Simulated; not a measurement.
**The substitutional impurity Mo_Si in SiC (P6_3mc) at charge 0**

Wanted: the geometry of Mo_Si at charge 0 in SiC (P6_3mc), and the states that it brings. We take a cell of 108 host atoms with 1 Si taken out and 1 Mo put in.

Main program and level: unnamed code; plane-wave PAW DFT, r2SCAN; relaxation and single points of a defect supercell.

**1. Starting point**

The cell holds 108 atoms: 53 Si, 54 C and 1 Mo. Cell: a = 9.236 Å, b = 9.236 Å, c = 15.108 Å, α = 90.0°, β = 90.0°, γ = 120.0°. It derives from SiC (space group P6_3mc). Nearest the centre at fractional (0.667, 0.667, 0.500): Mo101 at 0.00 Å, C71 at 1.89 Å, C107 at 1.89 Å, C59 at 1.89 Å, C104 at 1.89 Å, Si77 at 3.08 Å, Si53 at 3.08 Å, Si5 at 3.08 Å.

Known beforehand: the electronic dielectric constant, (7.09, 7.09, 7.35), and the static one, (10.43, 10.43, 10.95), computed on the host (DFPT, PBEsol, on the r2SCAN cell), and a cell off the functional's own equilibrium shifts the ionic part.

The cell's shortest repeat is 9.2 Å.

The run is spin-polarised, with the moment locked to 2 μB.

**2. Geometry, r2SCAN**

Each atom starts 0.05 Å or so off its site in a random direction: a symmetric start keeps its symmetry, and would miss off-centre moves and Jahn–Teller distortions. Forces are taken at one point at (¼, ¼, ¼). The moment is locked at 2 μB to get this spin state; other moments, where tried, are runs of their own.

File q0_M2.relax/input.yaml:

```yaml
crystal:
  lattice:
    - [9.23599493, 0.0, 0.0]
    - [-4.61799746, 7.99860624, 0.0]
    - [0.0, 0.0, 15.1078644]
  atoms:
    - { symbol: Si, position: [0.11111111, 0.22222222, 0.8329854] }
    - { symbol: Si, position: [0.22222222, 0.11111111, 0.3329854] }
[... 2 atom lines left out ...]
    - { symbol: Si, position: [0.0, 0.0, 0.49972248] }
[... 2 atom lines left out ...]
    - { symbol: C, position: [0.0, 0.0, 0.37436694] }
[... 2 atom lines left out ...]
    - { symbol: C, position: [0.22222222, 0.11111111, 0.54152848] }
[... 2 atom lines left out ...]
    - { symbol: Si, position: [0.22222222, 0.44444444, 0.3329854] }
    - { symbol: Si, position: [0.22222222, 0.44444444, 0.66650102] }
[... 7 atom lines left out ...]
    - { symbol: C, position: [0.22222222, 0.44444444, 0.54152848] }
[... 5 atom lines left out ...]
    - { symbol: Si, position: [0.0, 0.66666667, 0.49972248] }
[... 2 atom lines left out ...]
    - { symbol: C, position: [0.0, 0.66666667, 0.37436694] }
    - { symbol: C, position: [0.11111111, 0.88888889, 0.70799668] }
[... 1 atom line left out ...]
    - { symbol: C, position: [0.22222222, 0.77777778, 0.54152848] }
[... 5 atom lines left out ...]
    - { symbol: Si, position: [0.33333333, 0.0, 0.49972248] }
[... 3 atom lines left out ...]
    - { symbol: C, position: [0.44444444, 0.22222222, 0.70799668] }
[... 1 atom line left out ...]
    - { symbol: C, position: [0.55555556, 0.11111111, 0.54152848] }
[... 2 atom lines left out ...]
    - { symbol: Si, position: [0.55555556, 0.44444444, 0.3329854] }
    - { symbol: Si, position: [0.55555556, 0.44444444, 0.66650102] }
[... 1 atom line left out ...]
    - { symbol: Si, position: [0.33333333, 0.33333333, 0.49972248] }
[... 2 atom lines left out ...]
    - { symbol: C, position: [0.33333333, 0.33333333, 0.37436694] }
    - { symbol: C, position: [0.44444444, 0.55555556, 0.70799668] }
    - { symbol: C, position: [0.55555556, 0.44444444, 0.20799668] }
    - { symbol: C, position: [0.55555556, 0.44444444, 0.54152848] }
[... 2 atom lines left out ...]
    - { symbol: Si, position: [0.55555556, 0.77777778, 0.3329854] }
    - { symbol: Si, position: [0.55555556, 0.77777778, 0.66650102] }
[... 1 atom line left out ...]
    - { symbol: Si, position: [0.33333333, 0.66666667, 0.49972248] }
[... 2 atom lines left out ...]
    - { symbol: C, position: [0.33333333, 0.66666667, 0.37436694] }
    - { symbol: C, position: [0.44444444, 0.88888889, 0.70799668] }
    - { symbol: C, position: [0.55555556, 0.77777778, 0.20799668] }
    - { symbol: C, position: [0.55555556, 0.77777778, 0.54152848] }
[... 2 atom lines left out ...]
    - { symbol: Si, position: [0.88888889, 0.11111111, 0.3329854] }
    - { symbol: Si, position: [0.88888889, 0.11111111, 0.66650102] }
[... 1 atom line left out ...]
    - { symbol: Si, position: [0.66666667, 0.0, 0.49972248] }
[... 2 atom lines left out ...]
    - { symbol: C, position: [0.66666667, 0.0, 0.37436694] }
[... 2 atom lines left out ...]
    - { symbol: C, position: [0.88888889, 0.11111111, 0.54152848] }
[... 2 atom lines left out ...]
    - { symbol: Si, position: [0.88888889, 0.44444444, 0.3329854] }
    - { symbol: Si, position: [0.88888889, 0.44444444, 0.66650102] }
[... 1 atom line left out ...]
    - { symbol: Si, position: [0.66666667, 0.33333333, 0.49972248] }
[... 2 atom lines left out ...]
    - { symbol: C, position: [0.66666667, 0.33333333, 0.37436694] }
    - { symbol: C, position: [0.77777778, 0.55555556, 0.70799668] }
[... 1 atom line left out ...]
    - { symbol: C, position: [0.88888889, 0.44444444, 0.54152848] }
[... 2 atom lines left out ...]
    - { symbol: Si, position: [0.88888889, 0.77777778, 0.3329854] }
    - { symbol: Si, position: [0.88888889, 0.77777778, 0.66650102] }
[... 1 atom line left out ...]
    - { symbol: Mo, position: [0.66666667, 0.66666667, 0.49972248] }
[... 2 atom lines left out ...]
    - { symbol: C, position: [0.66666667, 0.66666667, 0.37436694] }
    - { symbol: C, position: [0.77777778, 0.88888889, 0.70799668] }
    - { symbol: C, position: [0.88888889, 0.77777778, 0.20799668] }
    - { symbol: C, position: [0.88888889, 0.77777778, 0.54152848] }
    - { symbol: C, position: [0.77777778, 0.88888889, 0.04152848] }
  host:
    repeats: [3, 3, 1]
    atoms:
      - { symbol: Si, position: [0.33333333, 0.66666667, 0.8329854] }
      - { symbol: Si, position: [0.66666667, 0.33333333, 0.3329854] }
      # ... 10 more atoms of the perfect host
basis:
  ecutwfc: 500
  xc_grid: 2
hamiltonian:
  xc: r2scan
  pseudopotentials: { kind: paw, paw: { folder: soft_1 } }
kpoints:
  mp_grid: { grid: [1, 1, 1], shift: [0.25, 0.25, 0.25] }
magnetization:
  spin_polarized: true
  initial_magnetization: 2
  spin_locking: { lock_magnetization: hard }
scf:
  occupations: { method: fixed }
  max_iter: 60
output:
  forces: true
  charged_corrections:
    epsilon: [7.09, 7.09, 7.35]
    static_epsilon: [10.43, 10.43, 10.95]
    defect_position: [0.666667, 0.666667, 0.499722]
relax:
  f_tol: 0.02
  max_steps: 80
  random_displacement: { amplitude: 0.05, seed: 4777 }
checkpoint:
  write: "../q0_M2.relax.run"
  compress: false
  write_wavefunctions: true
  write_every: 100000
```

Command:

```bash
$ dft run input.yaml --threads 4 --pin off --max-ram 15073MiB --backend cpu --events-out ev --progress --plain --runs-dir out
```

Numbers of over 12 decimals in the logs are rounded to 6 here.

The log of the run:

```text
[... repeated set-up lines and file paths are left out, and long positions are rounded to six places ...]
Warning: This run holds its total moment fixed (magnetization.spin_locking.lock_magnetization: hard) and mixes its density by anderson or broyden (scf.mixing.algorithm, typed or taken by auto). [...]
Engine: dft, aarch64-unknown-linux-gnu
Pseudopotentials: kind: paw
Pseudopotential: Si, paw, valence charge 4, recommended cutoff 500 eV (meta_gga), soft_1/Si.paw
Pseudopotential: C, paw, valence charge 4, recommended cutoff 500 eV (meta_gga), soft_1/C.paw
Pseudopotential: Mo, paw, valence charge 14, recommended cutoff 500 eV (meta_gga), soft_1/Mo.paw
Functional definition: r2SCAN
  parameter k0 = 0.174
  parameter k1 = 0.065
  parameter a1 = 4.9479
  exchange = r2scan_x(k0 = k0, k1 = k1, a1 = a1)
  correlation = r2scan_c
Crystal: 108 atoms, lattice volume = 1116.095 Å³
Basis set: ecut = 500 eV, 28399 PW (Γ), exchange–correlation on 144×144×240 points (8 copies of the dense FFT grid, shifted against one another)
Bands: 330, of which v1, the nominal top of the filled ones, is band 221 counted from 1 (220 counted from 0)
Symmetry: 1 space group operations
k-points: 1
Non-local potential: Si, projectors of the file, l = 0: 2, l = 1: 2, l = 2: 1
Non-local potential: C, projectors of the file, l = 0: 2, l = 1: 2, l = 2: 1
Non-local potential: Mo, projectors of the file, l = 0: 3, l = 1: 2, l = 2: 2, l = 3: 1
PAW form: soft (Blöchl's): semilocal exchange-correlation on the pseudo side does not see the compensation charge
PAW frozen core: Si, regenerated for the run's functional (the file was generated under x = pbe(κ = 0.804, μ = 0.219515), c = pbe(β = 0.066725))
PAW frozen core: C, regenerated for the run's functional (the file was generated under x = pbe(κ = 0.804, μ = 0.219515), c = pbe(β = 0.066725))
PAW frozen core: Mo, regenerated for the run's functional (the file was generated under x = pbe(κ = 0.804, μ = 0.219515), c = pbe(β = 0.066725))
PAW one-centre angular grid: Si, 302 points (default); XC on 160 Gauss nodes
PAW one-centre angular grid: C, 302 points (default); XC on 219 of its mesh's 2255 points in the sphere
PAW one-centre angular grid: Mo, 590 points (default); XC on 160 Gauss nodes
Initial density: superposition of atomic densities (chi_scale 0.1, normalization cell)
Starting moments: Σ|m| = 2 μB on 108 of 108 sites
Initial wavefunctions: pseudopotential atomic-orbital guess
Functional: x = r2scan, c = r2scan; τ floored in thin density (d = 2e-4 eV/Å³)
SCF iter   1: F=—  HF=-52530.594935 eV  |F-HF|=—  |Δ(HF+E_count)|=         —  Δρ=7.43e-2 (↑7.31e-2 ↓7.43e-2)  dr2=3.08e2  dr2_τ=7.76e0  dr2_m=1.06e-2  M=2.000 μB ∫|m|=2.000 μB  β_m=1.20  ethr=3.10e-3  ⟨swp⟩=5.0  Hψ=2246  notcnv=0  defer=210
preconditioner: auto → Resta (q_TF=auto, 2.338 Å⁻¹)  ε∞=3.9  [insulator: Δε(μ)=0.055 eV  Ē_g=13.648 eV  n_scr=244 (ndim 8)  ℏωp=23.2 eV  f_vac=0.000  ε∞_Penn≈3.9]
spin=Collinear: Resta preconditioning applied to the charge; magnetization (m = ρ↑ − ρ↓) channel mixes plain (no charge-response kernel on spin).
SCF iter   2: F=—  HF=-52471.795637 eV  |F-HF|=—  |Δ(HF+E_count)|=    5.88e1  Δρ=4.31e-2 (↑4.31e-2 ↓4.22e-2)  dr2=9.64e1  dr2_τ=7.06e-1  dr2_m=5.04e-1  M=2.000 μB ∫|m|=2.292 μB  β_m=1.20  ethr=3.10e-3  ⟨swp⟩=3.5  Hψ=1141  notcnv=0  defer=213  κ⁻¹=1.0e0(r=1)
SCF iter   3: F=—  HF=-52454.626220 eV  |F-HF|=—  |Δ(HF+E_count)|=    1.72e1  Δρ=2.05e-2 (↑2.00e-2 ↓2.05e-2)  dr2=1.64e1  dr2_τ=1.44e-1  dr2_m=2.01e-1  M=2.000 μB ∫|m|=2.452 μB  β_m=1.20  ethr=3.10e-3  ⟨swp⟩=3.0  Hψ=1368  notcnv=0  defer=211  κ⁻¹=1.9e-1(r=2)
SCF iter   4: F=—  HF=-52455.211407 eV  |F-HF|=—  |Δ(HF+E_count)|=   5.85e-1  Δρ=1.11e-2 (↑1.09e-2 ↓1.11e-2)  dr2=3.09e0  dr2_τ=2.01e-2  dr2_m=7.34e-3  M=2.000 μB ∫|m|=2.327 μB  β_m=1.20  ethr=3.10e-3  ⟨swp⟩=2.0  Hψ=847  notcnv=0  defer=212  κ⁻¹=1.2e-2(r=3)
SCF iter   5: F=—  HF=-52455.667557 eV  |F-HF|=—  |Δ(HF+E_count)|=   4.56e-1  Δρ=6.29e-3 (↑6.29e-3 ↓6.20e-3)  dr2=1.01e0  dr2_τ=6.53e-3  dr2_m=2.53e-3  M=2.000 μB ∫|m|=2.248 μB  β_m=1.20  ethr=6.98e-4  ⟨swp⟩=2.0  Hψ=677  notcnv=0  defer=214  κ⁻¹=3.1e-3(r=4)
SCF iter   6: F=—  HF=-52455.845523 eV  |F-HF|=—  |Δ(HF+E_count)|=   1.78e-1  Δρ=1.11e-3 (↑1.11e-3 ↓8.55e-4)  dr2=2.58e-2  dr2_τ=4.68e-4  dr2_m=2.63e-3  M=2.000 μB ∫|m|=2.243 μB  β_m=1.20  ethr=2.29e-4  ⟨swp⟩=3.0  Hψ=891  notcnv=0  defer=214  κ⁻¹=2.4e-4(r=5)
SCF iter   7: F=—  HF=-52455.852353 eV  |F-HF|=—  |Δ(HF+E_count)|=   6.83e-3  Δρ=6.19e-4 (↑6.19e-4 ↓6.14e-4)  dr2=1.02e-2  dr2_τ=7.94e-5  dr2_m=1.93e-5  M=2.000 μB ∫|m|=2.230 μB  β_m=1.20  ethr=5.84e-6  ⟨swp⟩=2.0  Hψ=1014  notcnv=0  defer=214  κ⁻¹=2.4e-5(r=6)
SCF iter   8: F=—  HF=-52455.854809 eV  |F-HF|=—  |Δ(HF+E_count)|=   2.46e-3  Δρ=3.10e-4 (↑3.10e-4 ↓2.96e-4)  dr2=2.35e-3  dr2_τ=2.44e-5  dr2_m=3.27e-5  M=2.000 μB ∫|m|=2.233 μB  β_m=1.20  ethr=2.30e-6  ⟨swp⟩=2.0  Hψ=899  notcnv=0  defer=214  κ⁻¹=4.8e-6(r=7)
SCF iter   9: F=—  HF=-52455.855256 eV  |F-HF|=—  |Δ(HF+E_count)|=   4.47e-4  Δρ=1.07e-4 (↑1.07e-4 ↓1.05e-4)  dr2=3.42e-4  dr2_τ=2.12e-6  dr2_m=4.45e-6  M=2.000 μB ∫|m|=2.230 μB  β_m=1.20  ethr=5.31e-7  ⟨swp⟩=2.5  Hψ=1101  notcnv=0  defer=214  κ⁻¹=1.9e-6(r=8)
SCF iter  10: F=—  HF=-52455.855421 eV  |F-HF|=—  |Δ(HF+E_count)|=   1.65e-4  Δρ=3.17e-5 (↑3.08e-5 ↓3.17e-5)  dr2=4.15e-5  dr2_τ=2.28e-7  dr2_m=4.38e-7  M=2.000 μB ∫|m|=2.229 μB  β_m=1.20  ethr=7.73e-8  ⟨swp⟩=2.5  Hψ=1017  notcnv=0  defer=214  κ⁻¹=6.9e-7(r=8)
SCF iter  11: F=—  HF=-52455.855419 eV  |F-HF|=—  |Δ(HF+E_count)|=   1.69e-6  Δρ=1.53e-5 (↑1.53e-5 ↓1.45e-5)  dr2=6.19e-6  dr2_τ=5.83e-8  dr2_m=1.66e-7  M=2.000 μB ∫|m|=2.229 μB  β_m=1.20  ethr=2.26e-9  ⟨swp⟩=4.0  Hψ=1800  notcnv=0  κ⁻¹=7.5e-7(r=8)
SCF iter  12: F=-52455.855416 eV  HF=-52455.855417 eV  |F-HF|=6.29e-7  |Δ(HF+E_count)|=   2.05e-6  Δρ=9.37e-6 (↑9.27e-6 ↓9.37e-6)  dr2=2.34e-6  dr2_τ=1.97e-8  dr2_m=8.53e-9  M=2.000 μB ∫|m|=2.229 μB  ethr=1.40e-9  ⟨swp⟩=3.0  Hψ=1529  notcnv=0
SCF 1 converged in 12 iterations: F = -52455.855416 eV  dr2 = 2.34e-6
  greatest PAW one-centre occupation: 1.000 electrons in one spin orbital (limit 2), on the Mo atom at site 100 (counted from 0), in its partial waves of l = 0
relax step   1: F+E_penalty+E_count = -52455.85541635 eV  Δ(F+E_penalty+E_count) = +0.000e0 eV  max|allowed force component| = 6.907e0 eV/Å  Δτ_max = 0.0000 Å  (12 SCF iters, dr2 threshold 1.00e-5 eV, accepted)
[... the SCF cycles and remarks between the steps are left out from here to the last step ...]
relax step   2: F+E_penalty+E_count = -52459.46115228 eV  Δ(F+E_penalty+E_count) = -3.606e0 eV  max|allowed force component| = 2.422e0 eV/Å  Δτ_max = 0.1157 Å  (8 SCF iters, dr2 threshold 1.00e-4 eV, accepted)
relax step   3: F+E_penalty+E_count = -52460.43335807 eV  Δ(F+E_penalty+E_count) = -9.722e-1 eV  max|allowed force component| = 3.531e-1 eV/Å  Δτ_max = 0.0807 Å  (7 SCF iters, dr2 threshold 1.00e-4 eV, accepted)
relax step   4: F+E_penalty+E_count = -52460.43538496 eV  Δ(F+E_penalty+E_count) = -2.027e-3 eV  max|allowed force component| = 2.876e-1 eV/Å  Δτ_max = 0.0250 Å  (6 SCF iters, dr2 threshold 7.79e-6 eV, accepted)
relax step   5: F+E_penalty+E_count = -52460.44026122 eV  Δ(F+E_penalty+E_count) = -4.876e-3 eV  max|allowed force component| = 2.776e-2 eV/Å  Δτ_max = 0.0119 Å  (6 SCF iters, dr2 threshold 5.17e-6 eV, accepted)
SCF iter   1: F=—  HF=-52460.440911 eV  |F-HF|=—  |Δ(HF+E_count)|=         —  Δρ=5.34e-5 (↑5.34e-5 ↓5.34e-5)  dr2=1.29e-4  dr2_τ=3.90e-5  dr2_m=2.90e-6  M=2.000 μB ∫|m|=2.250 μB  β_m=1.20  ethr=4.03e-7  ⟨swp⟩=4.0  Hψ=1180  notcnv=0  defer=214
SCF iter   2: F=—  HF=-52460.440963 eV  |F-HF|=—  |Δ(HF+E_count)|=   5.29e-5  Δρ=3.76e-5 (↑3.76e-5 ↓3.74e-5)  dr2=6.62e-5  dr2_τ=1.42e-7  dr2_m=6.12e-8  M=2.000 μB ∫|m|=2.250 μB  β_m=1.20  ethr=2.93e-8  ⟨swp⟩=2.0  Hψ=1112  notcnv=0  defer=214  κ⁻¹=1.0e0(r=1)
SCF iter   3: F=—  HF=-52460.440480 eV  |F-HF|=—  |Δ(HF+E_count)|=   4.83e-4  Δρ=1.85e-5 (↑1.83e-5 ↓1.85e-5)  dr2=1.50e-5  dr2_τ=5.55e-8  dr2_m=1.86e-8  M=2.000 μB ∫|m|=2.250 μB  β_m=1.20  ethr=1.50e-8  ⟨swp⟩=3.0  Hψ=900  notcnv=0  defer=205  κ⁻¹=2.4e-1(r=2)
SCF iter   4: F=—  HF=-52460.440478 eV  |F-HF|=—  |Δ(HF+E_count)|=   1.98e-6  Δρ=6.38e-6 (↑6.21e-6 ↓6.38e-6)  dr2=1.92e-6  dr2_τ=8.76e-9  dr2_m=6.59e-9  M=2.000 μB ∫|m|=2.250 μB  β_m=1.20  ethr=3.40e-9  ⟨swp⟩=2.0  Hψ=787  notcnv=0  defer=205  κ⁻¹=8.1e-3(r=3)
SCF iter   5: F=—  HF=-52460.440478 eV  |F-HF|=—  |Δ(HF+E_count)|=   8.49e-8  Δρ=2.71e-6 (↑2.70e-6 ↓2.71e-6)  dr2=2.63e-7  dr2_τ=1.85e-9  dr2_m=2.63e-9  M=2.000 μB ∫|m|=2.250 μB  β_m=1.20  ethr=4.35e-10  ⟨swp⟩=2.0  Hψ=897  notcnv=0  defer=205  κ⁻¹=1.8e-3(r=4)
SCF iter   6: F=-52460.440479 eV  HF=-52460.440479 eV  |F-HF|=9.04e-9  |Δ(HF+E_count)|=   6.14e-8  Δρ=1.40e-6 (↑1.40e-6 ↓1.40e-6)  dr2=6.50e-8  dr2_τ=4.12e-10  dr2_m=3.82e-10  M=2.000 μB ∫|m|=2.250 μB  ethr=2.26e-11  ⟨swp⟩=4.0  Hψ=1620  notcnv=0
SCF 6 converged in 6 iterations: F = -52460.440479 eV  dr2 = 6.50e-8
relax step   6: F+E_penalty+E_count = -52460.44047852 eV  Δ(F+E_penalty+E_count) = -2.173e-4 eV  max|allowed force component| = 6.778e-3 eV/Å  Δτ_max = 0.0015 Å  (6 SCF iters, accepted)
NSCF: frozen V_eff on 1 k-points
the band table was solved once a step of the walk had ended and its energy, with any forces and stress, was formed, with the checks that follow a solve (3484 applications of the Hamiltonian). They found nothing against the state; [...]
iter 1 solved again at ethr=1.47e-11 eV; its pass at ethr=3.10e-3 eV (dr2=6.52e-8 eV) is discarded
SCF iter   1: F=—  HF=-52460.440479 eV  |F-HF|=—  |Δ(HF+E_count)|=         —  Δρ=1.40e-6 (↑1.40e-6 ↓1.40e-6)  dr2=6.51e-8  dr2_τ=4.11e-10  dr2_m=3.81e-10  M=2.000 μB ∫|m|=2.250 μB  β_m=1.20  ethr=1.47e-11  ⟨swp⟩=1.0  Hψ=1834  notcnv=0
SCF iter   2: F=-52460.440479 eV  HF=-52460.440479 eV  |F-HF|=7.77e-9  |Δ(HF+E_count)|=   7.71e-9  Δρ=1.03e-6 (↑1.03e-6 ↓1.03e-6)  dr2=3.52e-8  dr2_τ=1.75e-10  dr2_m=2.34e-11  M=2.000 μB ∫|m|=2.250 μB  ethr=1.47e-11  ⟨swp⟩=3.0  Hψ=1337  notcnv=0
SCF 7 converged in 2 iterations: F = -52460.440479 eV  dr2 = 3.52e-8
NSCF: frozen V_eff on 1 k-points
the band table was solved once a step of the walk had ended and its energy, with any forces and stress, was formed, with the checks that follow a solve (2121 applications of the Hamiltonian). They found nothing against the state; [...]
SCF converged after 2 iterations
Stability not checked: this state was not tested for a lower state beside it, because the mixer in use, unlike msr1, does not test its closes by its own steps (another_mixer; see scf.mixing.algorithm and scf.lower_state_search)
Magnetization: 2.0000 μB (222.0000 up, 220.0000 down)
Absolute magnetization: 2.2557 μB (∫|ρ↑−ρ↓|, with the PAW one-centre terms)
Spin contamination: 0.0136 ħ² per cell (⟨S²⟩ above its minimum at these occupations)
Per-site moments (μB) at R_I (Å): [(-5.794144772100881e-6, 0.776130), (-8.705745297472002e-5, 0.775978), (0.000585449, 0.776527), [... 105 left out ...]
Free energy (F): -52460.440479 eV
Harris-Foulkes:  -52460.440479 eV  (|F-HF|=7.77e-9)
Internal energy: -52460.440479 eV  (E = F + TS)
E sigma→0 (E₀):  -52460.440479 eV
Fermi energy:    10.752059 (↑ 10.752059, ↓ 9.237709) eV
--- Per-component energies (eV) ---
  E_band       = 1211.139158
  E_kinetic    = 7602.817825
  E_local      = -6847.681603  (includes V_loc(G=0)·N_el)
  E_nonlocal   = 2512.174344
  E_hartree    = 2430.878897
  E_xc         = -5599.116519
  E_vxc        = -6560.472316  (∫ρ·V_xc dr)
  E_paw        = -36186.781588  (= ΣΔE_a)
  E_vpaw       = -667.703559  (= ΣTr[D̂ρ^β])
  E_aug_tail   = 0.000808  (compensation charges beyond the density's cutoff)
  E_vtau       = 310.245905  (kinetic-family band-sum trace: ∫τ·v_τ [+ j·A + Jᵃ·Aᵃ] dr)
  E_ewald      = -16367.122697
  E_core_change = -5.609945  (= ΣΔE_core)
  E_smearing   = -0.000000  (= −TS)
  E_closure    = -0.000000  (closes the sum)
  Σ components = -52460.440479   (vs F -52460.440479, Δ=0.00e0)
--- Forces (eV/Å), atoms counted from 1 ---
  atom   1  Si    -0.00068528     0.00119823    -0.00149860
  atom   2  Si     0.00106861    -0.00167951    -0.00321204
  [... 2 atoms left out ...]
  atom   5  Si     0.00165589     0.00184935    -0.00221698
  [... 47 atoms left out ...]
  atom  53  Si    -0.00088519    -0.00374957    -0.00207297
  [... 5 atoms left out ...]
  atom  59  C     -0.00023367     0.00001572    -0.00216478
  [... 5 atoms left out ...]
  atom  65  Si    -0.00310252     0.00039661    -0.00131652
  [... 5 atoms left out ...]
  atom  71  C      0.00677208    -0.00343039    -0.00534982
  [... 5 atoms left out ...]
  atom  77  Si    -0.00087097     0.00339127    -0.00087625
  [... 11 atoms left out ...]
  atom  89  Si     0.00387885     0.00021117    -0.00284503
  [... 11 atoms left out ...]
  atom 101  Mo    -0.00373285     0.00364708     0.00517215
  [... 2 atoms left out ...]
  atom 104  C     -0.00091095     0.00140565    -0.00402250
  [... 2 atoms left out ...]
  atom 107  C      0.00009860     0.00106434    -0.00191717
  [... 1 atom left out ...]
  max |Σ_I F_I| component: 7.13e-2 eV/Å
--- Band table (eV) ---
  k-point 0 ↑: bands = ["-52.3919", "-26.0319", "-25.9993", "-25.9738", [... 322 left out ...] "18.2634", "18.3043", "18.3192", "18.3557"]
  k-point 0 ↓: bands = ["-51.1465", "-24.6013", "-24.5876", "-24.5850", [... 322 left out ...] "18.2773", "18.3181", "18.3352", "18.3693"]
--- Relaxed structure (6 steps of the walk, 6 accepted, 0 SCFs on fresh bases) ---
  F+E_penalty+E_count = -52460.44047852 eV   max|allowed force component| = 6.778e-3 eV/Å
  atoms:
    - { symbol: Si, position: [0.111115, 0.221930, 0.832991] }
    - { symbol: Si, position: [0.221576, 0.111488, 0.332728] }
    [... 2 atoms left out ...]
    - { symbol: Si, position: [0.002173, 0.001947, 0.500132] }
    [... 47 atoms left out ...]
    - { symbol: Si, position: [0.331126, 0.330913, 0.500138] }
    [... 5 atoms left out ...]
    - { symbol: C, position: [0.548653, 0.430580, 0.545071] }
    [... 5 atoms left out ...]
    - { symbol: Si, position: [0.329975, 0.667559, 0.499649] }
    [... 5 atoms left out ...]
    - { symbol: C, position: [0.546839, 0.786237, 0.545038] }
    [... 5 atoms left out ...]
    - { symbol: Si, position: [0.665538, 0.003081, 0.499655] }
    [... 11 atoms left out ...]
    - { symbol: Si, position: [0.665914, 0.332002, 0.499885] }
    [... 11 atoms left out ...]
    - { symbol: Mo, position: [0.664598, 0.668266, 0.497942] }
    [... 2 atoms left out ...]
    - { symbol: C, position: [0.665461, 0.667654, 0.363651] }
    [... 2 atoms left out ...]
    - { symbol: C, position: [0.902465, 0.784468, 0.545042] }
    [... 1 atom left out ...]
```

Run time: 7.7 min. Hardware: 4 threads of Arm Neoverse V1, shared host; peak memory 5.4 GiB; 31 min of CPU time.

(Part 1 of 2 ends here.)

[Logs are printed without paths, hosts, clocks, repeated set-up lines and the standing remarks that a program may print on its own settings, such as how far it seeks lower states.]

[Hosts, paths, dates, database ids (printed as entryN), source tags and the programs' standing remarks are cut or masked in the printed files.]

[A defect's name tells the site on which it was built; relaxed atoms can leave that site.]

[For some hosts the program warned that the k-mesh of the response run may be too coarse for force constants and the static dielectric constant; such warnings are not shown here.]
